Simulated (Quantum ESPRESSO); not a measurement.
# Simulated XPS, UPS and emission spectra of RbNO3, part 10 of 16

What would valence photoemission of RbNO3 look like, and what sets its shape?

Quantum ESPRESSO 7.5; DFT, PBEsol, plane waves, ultrasoft GBRV pseudopotentials, scalar-relativistic (the session's first sound run).

So far. Step 9 (With spin–orbit coupling: bands): On this path the gap is direct, 2.99 eV, with the valence top at T and the conduction bottom at T. Step 10 (With LDA: self-consistent run): At this level the gap is 2.93 eV on the k-mesh of the self-consistent run, which can miss the band edges.

## (11) With LDA: levels for the DOS

Level of this step: DFT, LDA, plane waves, ultrasoft GBRV pseudopotentials, scalar-relativistic (Quantum ESPRESSO).

The levels for the density of states are solved on the fixed potential, without another SCF cycle.

nscf.in

```
&control
  calculation = 'nscf'
  prefix = 'pes'
  outdir = './tmp'
  pseudo_dir = './pp'
  verbosity = 'high'
/
&system
  ibrav = 0
  nat = 5
  ntyp = 3
  ecutwfc = 40.0
  ecutrho = 200.0
  occupations = 'smearing'
  nbnd = 30
  smearing = 'fd'
  degauss = 0.00147
/
&electrons
  conv_thr = 3e-08
  mixing_beta = 0.5
  electron_maxstep = 120
  diago_full_acc = .true.
/
ATOMIC_SPECIES
Rb 85.4678 rb_lda_v1.uspp.F.UPF
O 15.9990 o_lda_v1.2.uspp.F.UPF
N 14.0070 n_lda_v1.2.uspp.F.UPF
CELL_PARAMETERS angstrom
 2.819723648 1.627968207 3.460266345
 -2.819723648 1.627968207 3.460266345
 0.000000000 -3.255936414 3.460266345
ATOMIC_POSITIONS crystal
Rb 0.505086000 0.505086000 0.505086000
O 0.095100000 0.095100000 0.705558000
O 0.705558000 0.095100000 0.095100000
O 0.095100000 0.705558000 0.095100000
N 0.966257000 0.966257000 0.966257000
K_POINTS automatic
10 10 10 0 0 0
```

Run with:

```sh
OMP_NUM_THREADS=1 mpirun -n 4 pw.x -nk 4 -in nscf.in > nscf.out
```

Output:

```text
[banner, memory and clock lines left out]
Program PWSCF v.7.5 starts

          URL

     Atomic positions and unit cell read from directory:
     ./tmp/pes.save/

     Message from routine setup:
     using ibrav=0 with symmetry is DISCOURAGED, use correct ibrav instead

     G-vector sticks info

     bravais-lattice index     =            0
     lattice parameter (alat)  =       8.9786  a.u.
     unit-cell volume          =     643.1464 (a.u.)^3
     number of atoms/cell      =            5
     number of atomic types    =            3
     number of electrons       =        32.00
     number of Kohn-Sham states=           30
     kinetic-energy cutoff     =      40.0000  Ry
     charge density cutoff     =     200.0000  Ry
     Exchange-correlation= SLA  PZ   NOGX NOGC
                           (   1   1   0   0   0   0   0)

     celldm(1)=   8.978599  celldm(2)=   0.000000  celldm(3)=   0.000000
     celldm(4)=   0.000000  celldm(5)=   0.000000  celldm(6)=   0.000000

     crystal axes: (cart. coord. in units of alat)
               a(1) = (   0.593467   0.342639   0.728282 )
               a(2) = (  -0.593467   0.342639   0.728282 )
               a(3) = (   0.000000  -0.685277   0.728282 )

     reciprocal axes: (cart. coord. in units 2 pi/alat)
               b(1) = (  0.842506  0.486421  0.457698 )
               b(2) = ( -0.842506  0.486421  0.457698 )
               b(3) = (  0.000000 -0.972842  0.457698 )

     PseudoPot. # 1 for Rb read from file:
     ./pp/rb_lda_v1.uspp.F.UPF
     Pseudo is Ultrasoft + core correction, Zval =  9.0
     Generated by new atomic code, or converted to UPF format
     Using radial grid of  881 points,  6 beta functions with:
                l(1) =   0
                l(2) =   0
                l(3) =   1
                l(4) =   1
                l(5) =   2
                l(6) =   2
     Q(r) pseudized with  8 coefficients,  rinner =    1.900   1.900   1.900
                                                       1.900   1.900

     PseudoPot. # 2 for O  read from file:
     ./pp/o_lda_v1.2.uspp.F.UPF
     Pseudo is Ultrasoft + core correction, Zval =  6.0
     Generated by new atomic code, or converted to UPF format
     Using radial grid of  737 points,  5 beta functions with:
                l(1) =   0
                l(2) =   0
                l(3) =   1
                l(4) =   1
                l(5) =   2
     Q(r) pseudized with  8 coefficients,  rinner =    0.900   0.900   0.900
                                                       0.900   0.900

     PseudoPot. # 3 for N  read from file:
     ./pp/n_lda_v1.2.uspp.F.UPF
     Pseudo is Ultrasoft + core correction, Zval =  5.0
     Generated by new atomic code, or converted to UPF format
     Using radial grid of  729 points,  4 beta functions with:
                l(1) =   0
                l(2) =   0
                l(3) =   1
                l(4) =   1
     Q(r) pseudized with  8 coefficients,  rinner =    0.900   0.900   0.900

     atomic species   valence    mass     pseudopotential
     Rb                9.00    85.46780     Rb( 1.00)
     O                 6.00    15.99900     O ( 1.00)
     N                 5.00    14.00700     N ( 1.00)

      6 Sym. Ops. (no inversion) found

                                    s                        frac. trans.

      isym =  1     identity

 cryst.   s( 1) = (     1          0          0      )
                  (     0          1          0      )
                  (     0          0          1      )

 cart.    s( 1) = (  1.0000000 -0.0000000  0.0000000 )
                  (  0.0000000  1.0000000  0.0000000 )
                  (  0.0000000  0.0000000  1.0000000 )

      isym =  2     120 deg rotation - cryst. axis [0,0,1]

 cryst.   s( 2) = (     0          1          0      )
                  (     0          0          1      )
                  (     1          0          0      )

 cart.    s( 2) = ( -0.5000000 -0.8660254  0.0000000 )
                  (  0.8660254 -0.5000000  0.0000000 )
                  (  0.0000000 -0.0000000  1.0000000 )

      isym =  3     120 deg rotation - cryst. axis [0,0,-1]

 cryst.   s( 3) = (     0          0          1      )
                  (     1          0          0      )
                  (     0          1          0      )

 cart.    s( 3) = ( -0.5000000  0.8660254 -0.0000000 )
                  ( -0.8660254 -0.5000000  0.0000000 )
                  ( -0.0000000  0.0000000  1.0000000 )

      isym =  4     inv. 180 deg rotation - cart. axis [1,0,0]

 cryst.   s( 4) = (     0          1          0      )
                  (     1          0          0      )
                  (     0          0          1      )

 cart.    s( 4) = ( -1.0000000 -0.0000000  0.0000000 )
                  ( -0.0000000  1.0000000  0.0000000 )
                  ( -0.0000000  0.0000000  1.0000000 )

      isym =  5     inv. 180 deg rotation - cryst. axis [0,1,0]

 cryst.   s( 5) = (     1          0          0      )
                  (     0          0          1      )
                  (     0          1          0      )

 cart.    s( 5) = (  0.5000000  0.8660254 -0.0000000 )
                  (  0.8660254 -0.5000000  0.0000000 )
                  (  0.0000000  0.0000000  1.0000000 )

      isym =  6     inv. 180 deg rotation - cryst. axis [1,1,0]

 cryst.   s( 6) = (     0          0          1      )
                  (     0          1          0      )
                  (     1          0          0      )

 cart.    s( 6) = (  0.5000000 -0.8660254  0.0000000 )
                  ( -0.8660254 -0.5000000  0.0000000 )
                  ( -0.0000000 -0.0000000  1.0000000 )

   Cartesian axes

     site n.     atom                  positions (alat units)
         1        Rb     tau(   1) = (   0.0000000  -0.0000000   1.1035358  )
         2        O      tau(   2) = (   0.0000000  -0.4183329   0.6523648  )
         3        O      tau(   3) = (   0.3622869   0.2091664   0.6523648  )
         4        O      tau(   4) = (  -0.3622869   0.2091664   0.6523648  )
         5        N      tau(   5) = (   0.0000000  -0.0000000   2.1111240  )

   Crystallographic axes

     site n.     atom                  positions (cryst. coord.)
         1        Rb     tau(   1) = (  0.5050860  0.5050860  0.5050860  )
         2        O      tau(   2) = (  0.0951000  0.0951000  0.7055580  )
         3        O      tau(   3) = (  0.7055580  0.0951000  0.0951000  )
         4        O      tau(   4) = (  0.0951000  0.7055580  0.0951000  )
         5        N      tau(   5) = (  0.9662570  0.9662570  0.9662570  )

     number of k points=   116  Fermi-Dirac smearing, width (Ry)=  0.0015
[...]
k =-0.0000-0.1946 0.2288 (  2747 PWs)   bands (ev):

[...]
k =-0.0000-0.2919 0.2746 (  2743 PWs)   bands (ev):

[...]
k =-0.0000 0.5837-0.1373 (  2751 PWs)   bands (ev):

[...]
k =-0.0000 0.4864-0.0915 (  2753 PWs)   bands (ev):

[...]
k =-0.0000 0.3891-0.0458 (  2742 PWs)   bands (ev):

[...]
k =-0.0000 0.2919 0.0000 (  2748 PWs)   bands (ev):

[...]
k =-0.0000 0.1946 0.0458 (  2737 PWs)   bands (ev):

[...]
k =-0.0843-0.0486 0.2288 (  2747 PWs)   bands (ev):

[...]
k =-0.0843-0.1459 0.2746 (  2739 PWs)   bands (ev):

[...]
k =-0.0843-0.2432 0.3204 (  2738 PWs)   bands (ev):

[...]
k =-0.0843 0.6323-0.0915 (  2748 PWs)   bands (ev):

[...]
k =-0.0843 0.5351-0.0458 (  2748 PWs)   bands (ev):

[...]
k =-0.0843 0.4378-0.0000 (  2746 PWs)   bands (ev):

[...]
k =-0.0843 0.3405 0.0458 (  2747 PWs)   bands (ev):

[...]
k =-0.0843 0.2432 0.0915 (  2733 PWs)   bands (ev):

[...]
k =-0.1685-0.0973 0.3204 (  2739 PWs)   bands (ev):

[...]
k =-0.1685-0.1946 0.3662 (  2740 PWs)   bands (ev):

[...]
k =-0.1685 0.6810-0.0458 (  2745 PWs)   bands (ev):

[...]
k =-0.1685 0.5837-0.0000 (  2755 PWs)   bands (ev):

[...]
k =-0.1685 0.4864 0.0458 (  2754 PWs)   bands (ev):

[...]
k =-0.1685 0.3891 0.0915 (  2745 PWs)   bands (ev):

[...]
k =-0.1685 0.2919 0.1373 (  2735 PWs)   bands (ev):

[...]
k =-0.2528-0.1459 0.4119 (  2748 PWs)   bands (ev):

[...]
k =-0.2528 0.7296 0.0000 (  2740 PWs)   bands (ev):

[...]
k =-0.2528 0.6323 0.0458 (  2748 PWs)   bands (ev):

[...]
k =-0.2528 0.5351 0.0915 (  2735 PWs)   bands (ev):

[...]
k =-0.2528 0.4378 0.1373 (  2755 PWs)   bands (ev):

[...]
k =-0.2528 0.3405 0.1831 (  2749 PWs)   bands (ev):

[...]
k = 0.5055 0.2919-0.4119 (  2743 PWs)   bands (ev):

[...]
k = 0.5055 0.1946-0.3662 (  2749 PWs)   bands (ev):

[...]
k = 0.5055 0.0973-0.3204 (  2749 PWs)   bands (ev):

[...]
k = 0.5055-0.0000-0.2746 (  2753 PWs)   bands (ev):

[...]
k = 0.5055-0.0973-0.2288 (  2752 PWs)   bands (ev):

[...]
k = 0.4213 0.2432-0.3204 (  2753 PWs)   bands (ev):

[...]
k = 0.4213 0.1459-0.2746 (  2746 PWs)   bands (ev):

[...]
k = 0.4213 0.0486-0.2288 (  2738 PWs)   bands (ev):

[...]
k = 0.3370 0.1946-0.2288 (  2740 PWs)   bands (ev):

[...]
k = 0.3370 0.0973-0.1831 (  2736 PWs)   bands (ev):

[...]
k = 0.2528 0.1459-0.1373 (  2740 PWs)   bands (ev):

[...]
k =-0.0000 0.0000 0.2746 (  2764 PWs)   bands (ev):

[...]
k =-0.0000-0.0973 0.3204 (  2751 PWs)   bands (ev):

[...]
k =-0.0000-0.1946 0.3662 (  2738 PWs)   bands (ev):

[...]
k =-0.0000 0.6810-0.0458 (  2748 PWs)   bands (ev):

[...]
k =-0.0000 0.5837-0.0000 (  2746 PWs)   bands (ev):

[...]
k =-0.0843-0.0486 0.3662 (  2764 PWs)   bands (ev):

[...]
k =-0.0843-0.1459 0.4119 (  2744 PWs)   bands (ev):

[...]
k =-0.0843 0.7296-0.0000 (  2753 PWs)   bands (ev):

[...]
k =-0.1685-0.0973 0.4577 (  2757 PWs)   bands (ev):

[...]
k = 0.5898 0.3405-0.3662 (  2755 PWs)   bands (ev):

[...]
k = 0.5898 0.2432-0.3204 (  2757 PWs)   bands (ev):

[...]
k = 0.5898 0.1459-0.2746 (  2754 PWs)   bands (ev):

[...]
k = 0.5898 0.0486-0.2288 (  2754 PWs)   bands (ev):

[...]
k = 0.5055 0.2919-0.2746 (  2752 PWs)   bands (ev):

[...]
k = 0.5055 0.1946-0.2288 (  2765 PWs)   bands (ev):

[...]
k = 0.4213 0.2432-0.1831 (  2751 PWs)   bands (ev):

[...]
k =-0.0000-0.0973 0.4577 (  2761 PWs)   bands (ev):

[...]
k =-0.0000 0.6810 0.0915 (  2765 PWs)   bands (ev):

[...]
k =-0.0000 0.5837 0.1373 (  2761 PWs)   bands (ev):

[...]
k =-0.0843-0.0486 0.5035 (  2771 PWs)   bands (ev):

[...]
k =-0.0843 0.8269 0.0915 (  2768 PWs)   bands (ev):

[...]
k =-0.0843 0.7296 0.1373 (  2767 PWs)   bands (ev):

[...]
k =-0.0843 0.6323 0.1831 (  2762 PWs)   bands (ev):

[...]
k = 0.6740 0.3891-0.3204 (  2766 PWs)   bands (ev):

[...]
k = 0.6740 0.2919-0.2746 (  2760 PWs)   bands (ev):

[...]
k = 0.6740 0.1946-0.2288 (  2762 PWs)   bands (ev):

[...]
occupation numbers
[...]
k = 0.5898 0.3405-0.2288 (  2746 PWs)   bands (ev):

[...]
occupation numbers
[...]
k =-0.0000 0.0000 0.5492 (  2779 PWs)   bands (ev):

[...]
occupation numbers
[...]
k =-0.0000 0.8756 0.1373 (  2766 PWs)   bands (ev):

[...]
occupation numbers
[...]
k =-0.0000 0.7783 0.1831 (  2760 PWs)   bands (ev):

[...]
12.4136  12.7073  12.9318  13.6267  14.5755  14.8427

     occupation numbers
[...]
0.0000   0.0000   0.0000   0.0000   0.0000   0.0000

          k = 0.7583 0.4378-0.2746 (  2754 PWs)   bands (ev):

[...]
12.1863  12.2427  12.6688  13.6660  14.9520  15.0206

     occupation numbers
[...]
0.0000   0.0000   0.0000   0.0000   0.0000   0.0000

          k = 0.7583 0.3405-0.2288 (  2764 PWs)   bands (ev):

[...]
12.2023  12.5250  12.8772  13.5698  14.7835  14.7999

     occupation numbers
[...]
1.0000   1.0000   1.0000   1.0000   1.0000   1.0000   1.0000   1.0000
     0.0000   0.0000   0.0000   0.0000   0.0000   0.0000   0.0000   0.0000
     0.0000   0.0000   0.0000   0.0000   0.0000   0.0000

          k = 0.0000 0.0000-0.6865 (  2744 PWs)   bands (ev):

   -24.0275 -23.1947 -18.5454 -18.5454  -8.5626  -7.5343  -7.5343  -6.9134
    -6.5151  -5.6250  -5.6250  -0.8582  -0.8582  -0.4283  -0.4283   1.1890
     4.1175   7.8942   9.0842  10.0060  10.0060  10.3064  11.8272  11.8272
    11.9724  12.2494  12.2494  13.6668  15.1814  15.1814

     occupation numbers
     1.0000   1.0000   1.0000   1.0000   1.0000   1.0000   1.0000   1.0000
     1.0000   1.0000   1.0000   1.0000   1.0000   1.0000   1.0000   1.0000
     0.0000   0.0000   0.0000   0.0000   0.0000   0.0000   0.0000   0.0000
     0.0000   0.0000   0.0000   0.0000   0.0000   0.0000

     the Fermi energy is     3.5874 ev
     (compare with:     3.4949 eV, computed in scf)

     XML data file, pseudopotentials, collected wavefunctions

                                        0.00s GPU  (    1016 calls)
```

The job ended after 30 s (4 MPI ranks of Arm Neoverse V1, shared host).

Numbers from this step:

| Item | Value |
| --- | --- |
| Fermi energy | 3.587 eV |

(Part 10 of 16 ends here.)

[Logs are printed without paths, hosts, clocks, repeated set-up lines and the standing remarks that a program may print on its own settings, such as how far it seeks lower states.]

[Hosts, paths, dates, database ids (printed as entryN), source tags and the programs' standing remarks are cut or masked in the printed files.]

[Maps of the electrostatic potential energy from the unnamed code leave out the sawtooth potential of an applied field or a dipole correction, so their vacuum need not be flat; work functions include it.]

[Peak lists hold at most the 14 tallest peaks of each spectrum; further lines can be left out.]
